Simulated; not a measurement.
# The substitutional impurity Sb_Al in AlN (F-43m) at charge 0, part 2 of 2

Wanted: the geometry of Sb_Al at charge 0 in AlN (F-43m), and the states that it brings. We take a cell of 54 host atoms with 1 Al taken out and 1 Sb put in.

Plane-wave PAW DFT, r2SCAN; relaxation and single points of a defect supercell.

So far: The structure; Relaxation, r2SCAN.

**3. Single point**

Level of this step: plane-wave PAW DFT, r2SCAN; single point of a neutral defect supercell on the structure relaxed with r2SCAN; PAW set soft_1.

The relaxed structure is kept and the sampling changed to a 2×2×2 shifted mesh. This run also reports how far each state near the gap is spread.

The sampling is now a 2×2×2 shifted mesh.

q0.point/input.yaml

```yaml
crystal:
  checkpoint: "../q0.relax.run"
  host: checkpoint
basis:
  ecutwfc: 500
  xc_grid: 2
hamiltonian:
  xc: r2scan
  pseudopotentials: { kind: paw, paw: { folder: soft_1 } }
kpoints:
  mp_grid: { grid: [2, 2, 2], shift: [0.5, 0.5, 0.5] }
scf:
  occupations: { method: fermi_dirac, width: 0.01 }
  max_iter: 100
output:
  forces: true
  eigenvalues: true
  charged_corrections:
    epsilon: 4.64
    static_epsilon: 8.51
    defect_position: [0.333333, 0.666667, 0.666667]
  eigenstates: { localisation: true }
  populations: true
  band_densities: [{ bands: [v1, v1] }, { bands: [c1, c1] }]
  write_density: true
  write_potential: true
  volumetric_format: npy
checkpoint:
  read: "../q0.relax.run"
  write: "../q0.point.run"
  compress: false
  write_wavefunctions: false
  write_every: 100000
```

The run is started by

```
$ dft run input.yaml --threads 4 --pin off --max-ram 7536MiB --backend cpu --events-out ev --progress --plain --runs-dir out
```

Numbers of over 12 decimals in the logs are rounded to 6 here.

The program printed:

```text
[...]
crystal.checkpoint: the structure is that of <dir>, a `relax` run, at its step 8: its result, under r2scan at a charge of 0 e; 54 atoms read, 0 with a starting moment; crystal.structure_sha256 for this input is
[...]
Crystal: 54 atoms, lattice volume = 563.102 Å³
Basis set: ecut = 500 eV, 14331 PW (Γ), exchange–correlation on 144×144×144 points (8 copies of the dense FFT grid, shifted against one another)
Bands: 168, of which v1, the nominal top of the filled ones, is band 114 counted from 1 (113 counted from 0)
Symmetry: 1 space group operations
[...]
k-points: 4 of 8 (time reversal used)
[...]
Stability of the state it starts from, as read at its close in the unpolarized treatment: not read negative (Ritz values of 1 − χ₀K, real part plus size of imaginary part, from 1.0 to 1.7, by its mixing steps under no symmetry)
[...]
SCF iter   8: F=-31018.991831 eV  HF=-31018.991831 eV  |F-HF|=7.89e-10  |Δ(HF+E_count)|=   9.90e-9  Δρ=9.41e-7  dr2=3.76e-9  dr2_τ=3.28e-10  ethr=4.39e-11  ⟨swp⟩=13.0  Hψ=4363  notcnv=0
SCF 1 converged in 8 iterations: F = -31018.991831 eV  dr2 = 3.76e-9
[...]
SCF converged after 8 iterations
Free energy (F): -31018.991831 eV
[...]
Internal energy: -31018.991831 eV  (E = F + TS)
E sigma→0 (E₀):  -31018.991831 eV
Fermi energy:    10.758681 eV
[...]
--- Forces (eV/Å), atoms counted from 1 ---
  atom   1  Al     0.04956423     0.05120396     0.05450037
  atom   2  N     -0.04463792    -0.01665338    -0.01911634
  [... 15 atoms left out ...]
  atom  18  N      0.03339853     0.13817088     0.14363630
  [... 4 atoms left out ...]
  atom  23  Al     0.01560098     0.05116527     0.01619166
  [... 5 atoms left out ...]
  atom  29  Al     0.00567780    -0.06365988     0.00559026
  atom  30  N      0.14060157     0.03497259     0.14893504
  atom  31  Al     0.02416926     0.02553740     0.05113897
  [... 1 atom left out ...]
  atom  33  Al     0.00466158     0.00734135    -0.06510065
  atom  34  N      0.13477429     0.14191835     0.03572768
  atom  35  Sb    -0.09979159    -0.10891117    -0.10790111
  atom  36  N     -0.00917425    -0.00677868    -0.00755872
  [... 16 atoms left out ...]
  atom  53  Al     0.05365190     0.02333739     0.02211681
  [... 1 atom left out ...]
  max |Σ_I F_I| component: 3.52e-2 eV/Å
--- Band table (eV) ---
[...]
[... further k-points left out ...]
--- Löwdin populations: 54 sites ---
  site symbol       q [e]
     0     Al      1.8850
     1      N      6.0475
  [... 15 atoms left out ...]
    17      N      6.0395
  [... 4 atoms left out ...]
    22     Al      1.8991
  [... 5 atoms left out ...]
    28     Al      1.9472
    29      N      6.0394
    30     Al      1.8991
  [... 1 atom left out ...]
    32     Al      1.9469
    33      N      6.0396
    34     Sb     13.5378
    35      N      5.9841
  [... 16 atoms left out ...]
    52     Al      1.8992
  [... 1 atom left out ...]
  spilling = 0.008031 (of n_electrons = 228.000000)
--- Band densities, each state counted as filled ---
  window                                       electrons  max residual (eV)  cut levels
  bands: [v1, v1]                               2.000000             1.4e-9           0
  bands: [c1, c1]                               2.000000             1.9e-4           0
```

The job ended after 48 s (4 threads of Arm Neoverse V1, shared host; peak memory 2.6 GiB).

The column dr2 measures how far the density is from self-consistency, as an energy; F and HF (Harris–Foulkes) agree once it is small.

Under r2SCAN at a 2×2×2 shifted mesh the largest force component on this structure is 0.16 eV/Å, so it isn't at rest in these settings.

States next to the filling edge at the first k-point, on the run's own zero (eigenstates.tsv). The participation number counts the atoms that a state is spread over, of 54; bands count from 0.

| spin | band | energy (eV) | occupation | participation | largest share on | share |
| --- | --- | --- | --- | --- | --- | --- |
| both | 108 | 6.719 | 2.00 | 27.7 | N50 | 0.06 |
| both | 109 | 6.814 | 2.00 | 34.1 | N20 | 0.06 |
| both | 110 | 6.814 | 2.00 | 34.1 | N42 | 0.06 |
| both | 111 | 7.043 | 2.00 | 29.7 | N32 | 0.06 |
| both | 112 | 7.044 | 2.00 | 29.7 | N54 | 0.06 |
| both | 113 | 9.726 | 2.00 | 7.8 | Sb35 | 0.25 |
| both | 114 | 11.668 | 0.00 | 15.7 | Sb35 | 0.18 |
| both | 115 | 12.122 | 0.00 | 40.9 | Sb35 | 0.08 |
| both | 116 | 12.123 | 0.00 | 41.1 | Sb35 | 0.08 |
| both | 117 | 12.403 | 0.00 | 47.9 | Al37 | 0.04 |
| both | 118 | 12.757 | 0.00 | 37.8 | Sb35 | 0.08 |

Under r2SCAN at the first k-point of a 2×2×2 shifted mesh, the highest filled state is spread over 8 of 54 atoms, and the lowest empty one, 1.94 eV above it, is spread over 16 of 54 atoms.

Valence electrons by atom (Löwdin), nearest atoms first, with the excess over far atoms of the same element, which can also hold differences between inequivalent host sites (the log counts sites from 0):

| atom | distance from the centre (Å) | electrons | excess |
| --- | --- | --- | --- |
| Sb35 | 0.36 | 13.538 | - |
| N36 | 1.79 | 5.984 | -0.067 |
| N34 | 2.17 | 6.040 | -0.011 |
| N30 | 2.17 | 6.039 | -0.011 |
| N18 | 2.17 | 6.039 | -0.011 |
| Al53 | 3.08 | 1.899 | 0.011 |
| Al23 | 3.08 | 1.899 | 0.011 |
| Al31 | 3.08 | 1.899 | 0.011 |

Smooth density of the highest filled band in the ac plane at fractional y = 0.667, through the centre, with atoms of Al and Sb within 0.45 Å of it.

Values in Å⁻³, 13 rows by 16 columns, each cell a mean:
```
0.00 0.00 0.00 0.00 0.00 0.00 0.00 0.00 0.00 0.00 0.00 0.00 0.00 0.00 0.00 0.00
0.00 0.01 0.00 0.00 0.00 0.00 0.00 0.00 0.00 0.00 0.00 0.00 0.00 0.00 0.00 0.00
0.01 0.04 0.02 0.00 0.00 0.00 0.00 0.00 0.00 0.00 0.00 0.00 0.00 0.00 0.00 0.00
0.00 0.01 0.01 0.02 0.02 0.00 0.00 0.00 0.00 0.00 0.00 0.00 0.00 0.00 0.00 0.00
0.00 0.01 0.05 0.11 0.04 0.00 0.01 0.00 0.00 0.00 0.00 0.00 0.00 0.00 0.00 0.00
0.00 0.00 0.03 0.11 0.16 0.06 0.02 0.00 0.00 0.00 0.00 0.00 0.00 0.00 0.00 0.00
0.00 0.01 0.00 0.03 0.07 0.04 0.01 0.02 0.01 0.00 0.00 0.00 0.00 0.00 0.00 0.00
0.00 0.00 0.01 0.00 0.01 0.01 0.01 0.03 0.01 0.00 0.00 0.00 0.00 0.00 0.00 0.00
0.00 0.00 0.00 0.00 0.00 0.00 0.00 0.00 0.00 0.00 0.00 0.00 0.00 0.00 0.00 0.00
0.00 0.00 0.00 0.00 0.00 0.00 0.00 0.00 0.00 0.00 0.00 0.00 0.00 0.00 0.00 0.00
0.00 0.00 0.00 0.00 0.00 0.00 0.00 0.00 0.00 0.00 0.00 0.00 0.00 0.00 0.00 0.00
0.00 0.00 0.00 0.00 0.00 0.00 0.00 0.00 0.00 0.00 0.00 0.00 0.00 0.00 0.00 0.00
0.00 0.00 0.00 0.00 0.00 0.00 0.00 0.00 0.00 0.00 0.00 0.00 0.00 0.00 0.00 0.00
```
Columns run along a (9.3 Å), rows up along c (9.3 Å). Atoms in or near the plane, at fractional coordinates: Al at (0.99, 0.01), Al at (0.00, 0.33), Al at (0.00, 0.67), Al at (0.33, 0.00), Al at (0.33, 0.33), Sb at (0.32, 0.65), Al at (0.67, 0.00), Al at (0.68, 0.33), Al at (0.67, 0.66).

Smooth density of the lowest empty band in the ac plane at fractional y = 0.667, through the centre, with atoms of Al and Sb within 0.45 Å of it.

Ten steps, logarithmic in the rise over the least value, from '_' (-0.72 × 1e-2 Å⁻³) to '@' (4.14 × 1e-2 Å⁻³), each cell a mean:
```
******########********########**********************
******##########******##########**************######
********########******####%%######**********########
********##%%%%########**####%%####**********########
****####**%%@@%%####@@%%##########************######
****####**##@@@@@@##@@@@%%**######******************
****####****%%@@@@%%##%%%%##************************
******##****##****%%@@######************************
******##########__**@@@@%%####************##********
******##############@@@@@@%%######********########**
********##############%%%%%%######**********######**
**********########******##########**************##**
************##############**######******************
****************##########**************************
****************************************************
****************************************************
************************########********##########**
**********####**********########********############
**********######********########**********##########
************####************##**************########
**************##******************************######
****************************************************
****************************************************
**********************************++****************
```
Columns run along a (9.3 Å), rows up along c (9.3 Å). Atoms in or near the plane, at fractional coordinates: Al at (0.99, 0.01), Al at (0.00, 0.33), Al at (0.00, 0.67), Al at (0.33, 0.00), Al at (0.33, 0.33), Sb at (0.32, 0.65), Al at (0.67, 0.00), Al at (0.68, 0.33), Al at (0.67, 0.66).

Electrostatic potential energy in the ac plane at fractional y = 0.667, through the centre, with atoms of Al and Sb within 0.45 Å of it. With pseudopotentials it is smooth inside the atoms' cores, unlike the true potential.

Ten even steps from '0' (-20 eV) to '9' (17 eV), each cell a mean:
```
86367754795478754884478745
43367875443467875443478874
65677887655677887655678887
77777778876778778876788788
77677666774367766774477766
46776422465246633465357533
54676100025556536645667446
95466200002677637974677549
86357400000478744884578645
44357730000267874443478764
65577874100367887655678877
77678877655677777776778777
77557766677777766775467766
46546643457667643465456533
54667635644667635545667446
96477746994577646984577548
87357754795468754895477745
44357875444467875454367764
65567887655578887654577777
77678877877778878876777777
76457766775467766775477656
46546643456346633465356433
64667635645667536645666458
95477746994577638974677559
```
Columns run along a (9.3 Å; values clipped at the 3rd and 97th percentile), rows up along c (9.3 Å). Atoms in or near the plane, at fractional coordinates: Al at (0.99, 0.01), Al at (0.00, 0.33), Al at (0.00, 0.67), Al at (0.33, 0.00), Al at (0.33, 0.33), Sb at (0.32, 0.65), Al at (0.67, 0.00), Al at (0.68, 0.33), Al at (0.67, 0.66).

From the caveats of place-levels on the r2SCAN run of this state at a 2×2×2 shifted mesh, each cut to its opening words:

- charge 0: its alignment with the host at atomic sites is doubtful: the mean over the far sites moves by +0.0959 eV from their farther parts to their nearer, more than [...]

**4. What came out**

```json
{
  "charge": "0",
  "total moment": "none, the run has no spin polarisation",
  "energy gained in the first finished relaxation of this state as set up": "4.31 eV, from the randomly displaced start",
  "largest displacement from the ideal sites": "0.36 Å",
  "neighbours of Sb35": "N 2.10, N 2.10, N 2.10, N 2.15, Al 2.81, Al 2.81, Al 2.81 Å",
  "move of Sb35 off its site": "0.36 Å",
  "highest filled state at the first k-point": "spread over 8 of 54 atoms",
  "lowest empty state at the first k-point": "1.94 eV above it, spread over 16 of 54 atoms"
}
```

At charge 0 the cell relaxes by 4.31 eV from its start (a figure that depends in part on that start) in its first finished relaxation; after the last one (r2SCAN) atoms stand up to 0.36 Å from the ideal sites; at the first k-point the highest filled state is spread over 8 of 54 atoms and the lowest empty one lies 1.94 eV above it. place-levels (r2SCAN) holds charge 0 at 0 μB, and puts (+1/0) at 3.02 eV and (0/−1) at 4.35 eV above the valence top, with a gap of 3.92 eV. The energy fell by 4.313 eV from the randomly displaced start; against the sites as typed, Sb35 ends farthest off, by 0.36 Å, once the mean shift is taken out. Limits: r2SCAN makes the gap too small and tends to spread out bound carriers; spin–orbit coupling, which can matter with heavy atoms, is left out; force components of up to 0.16 eV/Å remain in a run at the final settings.

[Logs are printed without paths, hosts, clocks, repeated set-up lines and the standing remarks that a program may print on its own settings, such as how far it seeks lower states.]

[Hosts, paths, dates, database ids (printed as entryN), source tags and the programs' standing remarks are cut or masked in the printed files.]

[A defect's name tells the site on which it was built; relaxed atoms can leave that site.]

[For some hosts the program warned that the k-mesh of the response run may be too coarse for force constants and the static dielectric constant; such warnings are not shown here.]
